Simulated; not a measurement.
# How settings change the result for I-4 (COD entry) Al2CdS4, size series (168 atoms), part 2 of 2

Aim: see how far forces, energy, pressure and gap of I-4 (COD entry) Al2CdS4, size series (168 atoms) move when the settings change, and what each change costs. A setting counts as converged where the r.m.s. difference of forces stays under 1 % of the r.m.s. force.

Kohn-Sham DFT, PBE, PAW (set soft_2), plane waves.

The cell: 48 Al, 24 Cd and 96 S. Only the Γ point is sampled, in a cell whose shortest periodic width is 11 Å.

So far, gap on the k-mesh (eV): step 10 (the reference in detail) 2.02.

## (11) Distances and neighbours

These statistics describe the geometry on which the runs were made.

Density 3.06 g/cm³, 22.82 Å³ an atom.

Pair distribution functions g(r), in bins of 0.2 Å:

| r (Å) | total | S-S | S-Al | S-Cd | Al-Al | Al-Cd | Cd-Cd |
| --- | --- | --- | --- | --- | --- | --- | --- |
| 2.00 | 0.08 | 0.00 | 0.23 | 0.00 | 0.00 | 0.00 | 0.00 |
| 2.20 | 1.32 | 0.00 | 3.46 | 1.17 | 0.00 | 0.00 | 0.00 |
| 2.40 | 3.46 | 0.00 | 6.79 | 7.63 | 0.00 | 0.00 | 0.00 |
| 2.60 | 0.68 | 0.00 | 1.01 | 2.13 | 0.00 | 0.00 | 0.00 |
| 2.80 | 0.01 | 0.00 | 0.04 | 0.00 | 0.00 | 0.00 | 0.00 |
| 3.00 | 0.00 | 0.00 | 0.00 | 0.00 | 0.00 | 0.00 | 0.00 |
| 3.20 | 0.00 | 0.00 | 0.00 | 0.00 | 0.00 | 0.00 | 0.00 |
| 3.40 | 0.02 | 0.06 | 0.00 | 0.00 | 0.00 | 0.00 | 0.00 |
| 3.60 | 1.02 | 2.22 | 0.00 | 0.00 | 1.90 | 1.71 | 0.00 |
| 3.80 | 3.24 | 6.24 | 0.00 | 0.00 | 5.70 | 9.03 | 0.00 |
| 4.00 | 1.92 | 4.05 | 0.08 | 0.04 | 1.17 | 5.70 | 0.00 |
| 4.20 | 0.93 | 0.36 | 1.25 | 2.12 | 0.08 | 0.61 | 0.00 |
| 4.40 | 1.50 | 0.00 | 3.28 | 2.67 | 0.00 | 0.00 | 0.00 |
| 4.60 | 1.82 | 0.00 | 3.65 | 3.88 | 0.00 | 0.00 | 0.00 |
| 4.80 | 0.51 | 0.01 | 1.14 | 0.82 | 0.00 | 0.00 | 0.00 |
| 5.00 | 0.16 | 0.30 | 0.03 | 0.00 | 0.00 | 0.68 | 0.00 |
| 5.20 | 0.39 | 0.78 | 0.00 | 0.00 | 0.10 | 1.52 | 0.00 |
| 5.40 | 0.38 | 0.64 | 0.00 | 0.00 | 1.39 | 0.18 | 2.15 |
| 5.60 | 0.90 | 1.33 | 0.38 | 0.33 | 2.19 | 0.00 | 5.27 |
| 5.80 | 1.31 | 0.18 | 2.27 | 2.80 | 0.44 | 0.00 | 0.81 |
| 6.00 | 1.02 | 0.00 | 2.14 | 1.97 | 0.00 | 0.00 | 0.00 |
| 6.20 | 0.33 | 0.08 | 0.62 | 0.38 | 0.37 | 0.00 | 0.41 |
| 6.40 | 0.96 | 1.71 | 0.07 | 0.00 | 3.08 | 0.06 | 5.92 |
| 6.60 | 1.96 | 3.40 | 0.51 | 0.35 | 4.38 | 1.90 | 5.64 |
| 6.80 | 1.98 | 3.03 | 0.84 | 0.95 | 3.51 | 3.34 | 0.12 |
| 7.00 | 0.79 | 0.43 | 1.32 | 1.04 | 0.27 | 0.30 | 0.00 |
| 7.20 | 0.96 | 0.00 | 1.92 | 1.99 | 0.03 | 0.00 | 0.00 |
| 7.40 | 0.49 | 0.47 | 0.48 | 0.73 | 0.00 | 0.77 | 0.00 |

Bonds by pair of elements; cutoffs follow the first minimum of g(r), held within bounds set by covalent radii, and pairs that aren't listed don't count as bonded:

| pair A-B | cutoff (Å) | bonds | mean length (Å) | spread (Å) | shortest (Å) | B about A | A about B |
| --- | --- | --- | --- | --- | --- | --- | --- |
| S-Al | 3.01 | 192 | 2.35 | 0.112 | 2.04 | 2 | 4 |
| S-Cd | 2.98 | 96 | 2.42 | 0.093 | 2.23 | 1 | 4 |

How many atoms have how many bonded neighbours:

| element | mean | 3 | 4 |
| --- | --- | --- | --- |
| Al | 4 | 0 | 48 |
| Cd | 4 | 0 | 24 |
| S | 3 | 96 | 0 |

Rings of the network by King's shortest-path rule, up to 12 atoms, one path for each pair of neighbours; H, halogens, alkali and alkaline-earth atoms are left out, and the last column divides by all other atoms, bonded or not:

| ring size (atoms) | rings | per network atom |
| --- | --- | --- |
| 6 | 96 | 0.571 |
| 8 | 48 | 0.286 |

First main peaks of g(r), for some of the pairs, lie near 3.79 Å (S-S), 2.33 Å (S-Al), 2.39 Å (S-Cd), 3.78 Å (Al-Al) and 3.86 Å (Al-Cd). Counting bonds as in the table, all Al atoms have 4, all Cd atoms have 4 and all S atoms have 3 bonded neighbours. Rings of 6 atoms are the most common (67 % of those counted); sizes run from 6 to 8.

The surroundings of Al115, picked at random, nearest first, numbered as they follow in the input and with coordinates relative to it.

| atom | x | y | z | distance (Å) | bonds | Löwdin charge (e) | Fx | Fy | Fz (eV/Å) |
| --- | --- | --- | --- | --- | --- | --- | --- | --- | --- |
| Al115 | 0.00 | 0.00 | 0.00 | 0.00 | 4 | 0.59 | -0.85 | 1.42 | 0.10 |
| S149 | 1.16 | -1.25 | -1.40 | 2.21 | 3 | -0.49 | 0.27 | 0.28 | -1.08 |
| S78 | -1.52 | -1.23 | 1.26 | 2.33 | 3 | -0.50 | 1.87 | 0.82 | 1.22 |
| S119 | 1.33 | 1.47 | 1.26 | 2.35 | 3 | -0.54 | -2.54 | -0.74 | 1.33 |
| S24 | -1.56 | 1.45 | -1.38 | 2.54 | 3 | -0.55 | 1.50 | -2.77 | -1.07 |
| Al155 | -0.22 | -2.70 | 2.56 | 3.73 | 4 | 0.55 | 0.63 | 0.36 | 0.04 |
| Cd159 | 2.71 | -2.62 | 0.01 | 3.77 | 4 | 1.35 | -0.95 | -0.48 | -0.60 |
| Al100 | 2.70 | -0.03 | -2.69 | 3.81 | 4 | 0.57 | -0.37 | 0.72 | 0.01 |
| Al16 | -2.99 | -0.08 | -2.52 | 3.91 | 4 | 0.53 | -0.13 | 0.69 | -0.43 |
| Cd117 | 2.77 | 2.78 | -0.09 | 3.93 | 4 | 1.39 | -0.62 | -1.23 | -0.81 |
| Al113 | -0.24 | 3.04 | 2.50 | 3.94 | 4 | 0.56 | 1.34 | -1.59 | 0.78 |
| Cd75 | -2.94 | -2.63 | 0.02 | 3.95 | 4 | 1.35 | 0.18 | -0.45 | -0.72 |
| Cd33 | -2.82 | 2.81 | -0.02 | 3.98 | 4 | 1.36 | -0.74 | 0.84 | -0.26 |

The column of bonds counts only the pairs S-Al within 3.01 Å, S-Cd within 2.98 Å; other neighbours, such as metal atoms beside each other in a compound, aren't counted, and periodic images can show an atom twice.

## (12) Results

```yaml
free_energy_per_atom: -1849.0662 eV/atom
density: 3.063 g/cm³
pressure: 1.235 GPa
r_m_s_force_component: 1.173 eV/Å
spacing_of_highest_filled_and_lowest_empty_level: 2.017 eV
wall_time_of_the_7_dft_runs: 11 min
```

In words: Tightening the reference moves its forces by 0.006 % with a cutoff of 500 eV, within the tolerance. No finished run tests a denser k-mesh on its own, so convergence there is open. Of the other numerical variants, support functions medium (0.026 %) and cutoff 350 eV (0.11 %) stay within 1 % of the reference; basis.ecutwfc = "14.7 Ry" and scf.algorithm = "density_mixing" (7.0 %) lies over 1 %. Among the changes of functional, dispersion, potentials or spin set against this reference, functional PBEsol moves the forces most, by 81 meV/Å r.m.s. (6.9 %). At 168 atoms the run with support functions medium takes roughly 1.8 times the time of plane waves (whose run also made extra analyses, so the like-for-like ratio is larger), in 13 SCF cycles against 9. Differences between support functions and plane waves include what basis error the plane-wave run still has.

Between filled and empty levels lie 2.02 eV at Γ alone; the mesh holds the band edges only if they fold onto it, so the gap at this level can be narrower or closed, while semilocal functionals tend to narrow gaps against experiment. Counting bonds as in the table, all Al atoms have 4, all Cd atoms have 4 and all S atoms have 3 bonded neighbours.

Caveats: The geometry starts from published positions, was displaced at random and isn't relaxed at this level: its force components are 1.2 eV/Å r.m.s.

Measured cost of this study's runs, whether or not they are used above (Al2CdS4, 168 atoms, k-mesh 1×1×1), all on 8 threads of Arm Neoverse V1, shared host:

| run | level | cutoff | wall time |
| --- | --- | --- | --- |
| SCF and DOS | PBE | 420 eV | 93 s |
| SCF and DOS | PBE, medium-accuracy support functions | 420 eV | 2.7 min |
| SCF and DOS | PBE | 500 eV | 2 min |
| SCF and DOS | PBE | 350 eV | 69 s |
| SCF and DOS | PBE+D3(BJ) | 420 eV | 89 s |
| SCF and DOS | PBEsol | 420 eV | 91 s |
| SCF and DOS (altered settings) | PBE | 200 eV | 45 s |

[Logs are printed without paths, hosts, clocks, repeated set-up lines and the standing remarks that a program may print on its own settings, such as how far it seeks lower states.]

[Hosts, paths, dates, database ids (printed as entryN), source tags and the programs' standing remarks are cut or masked in the printed files.]
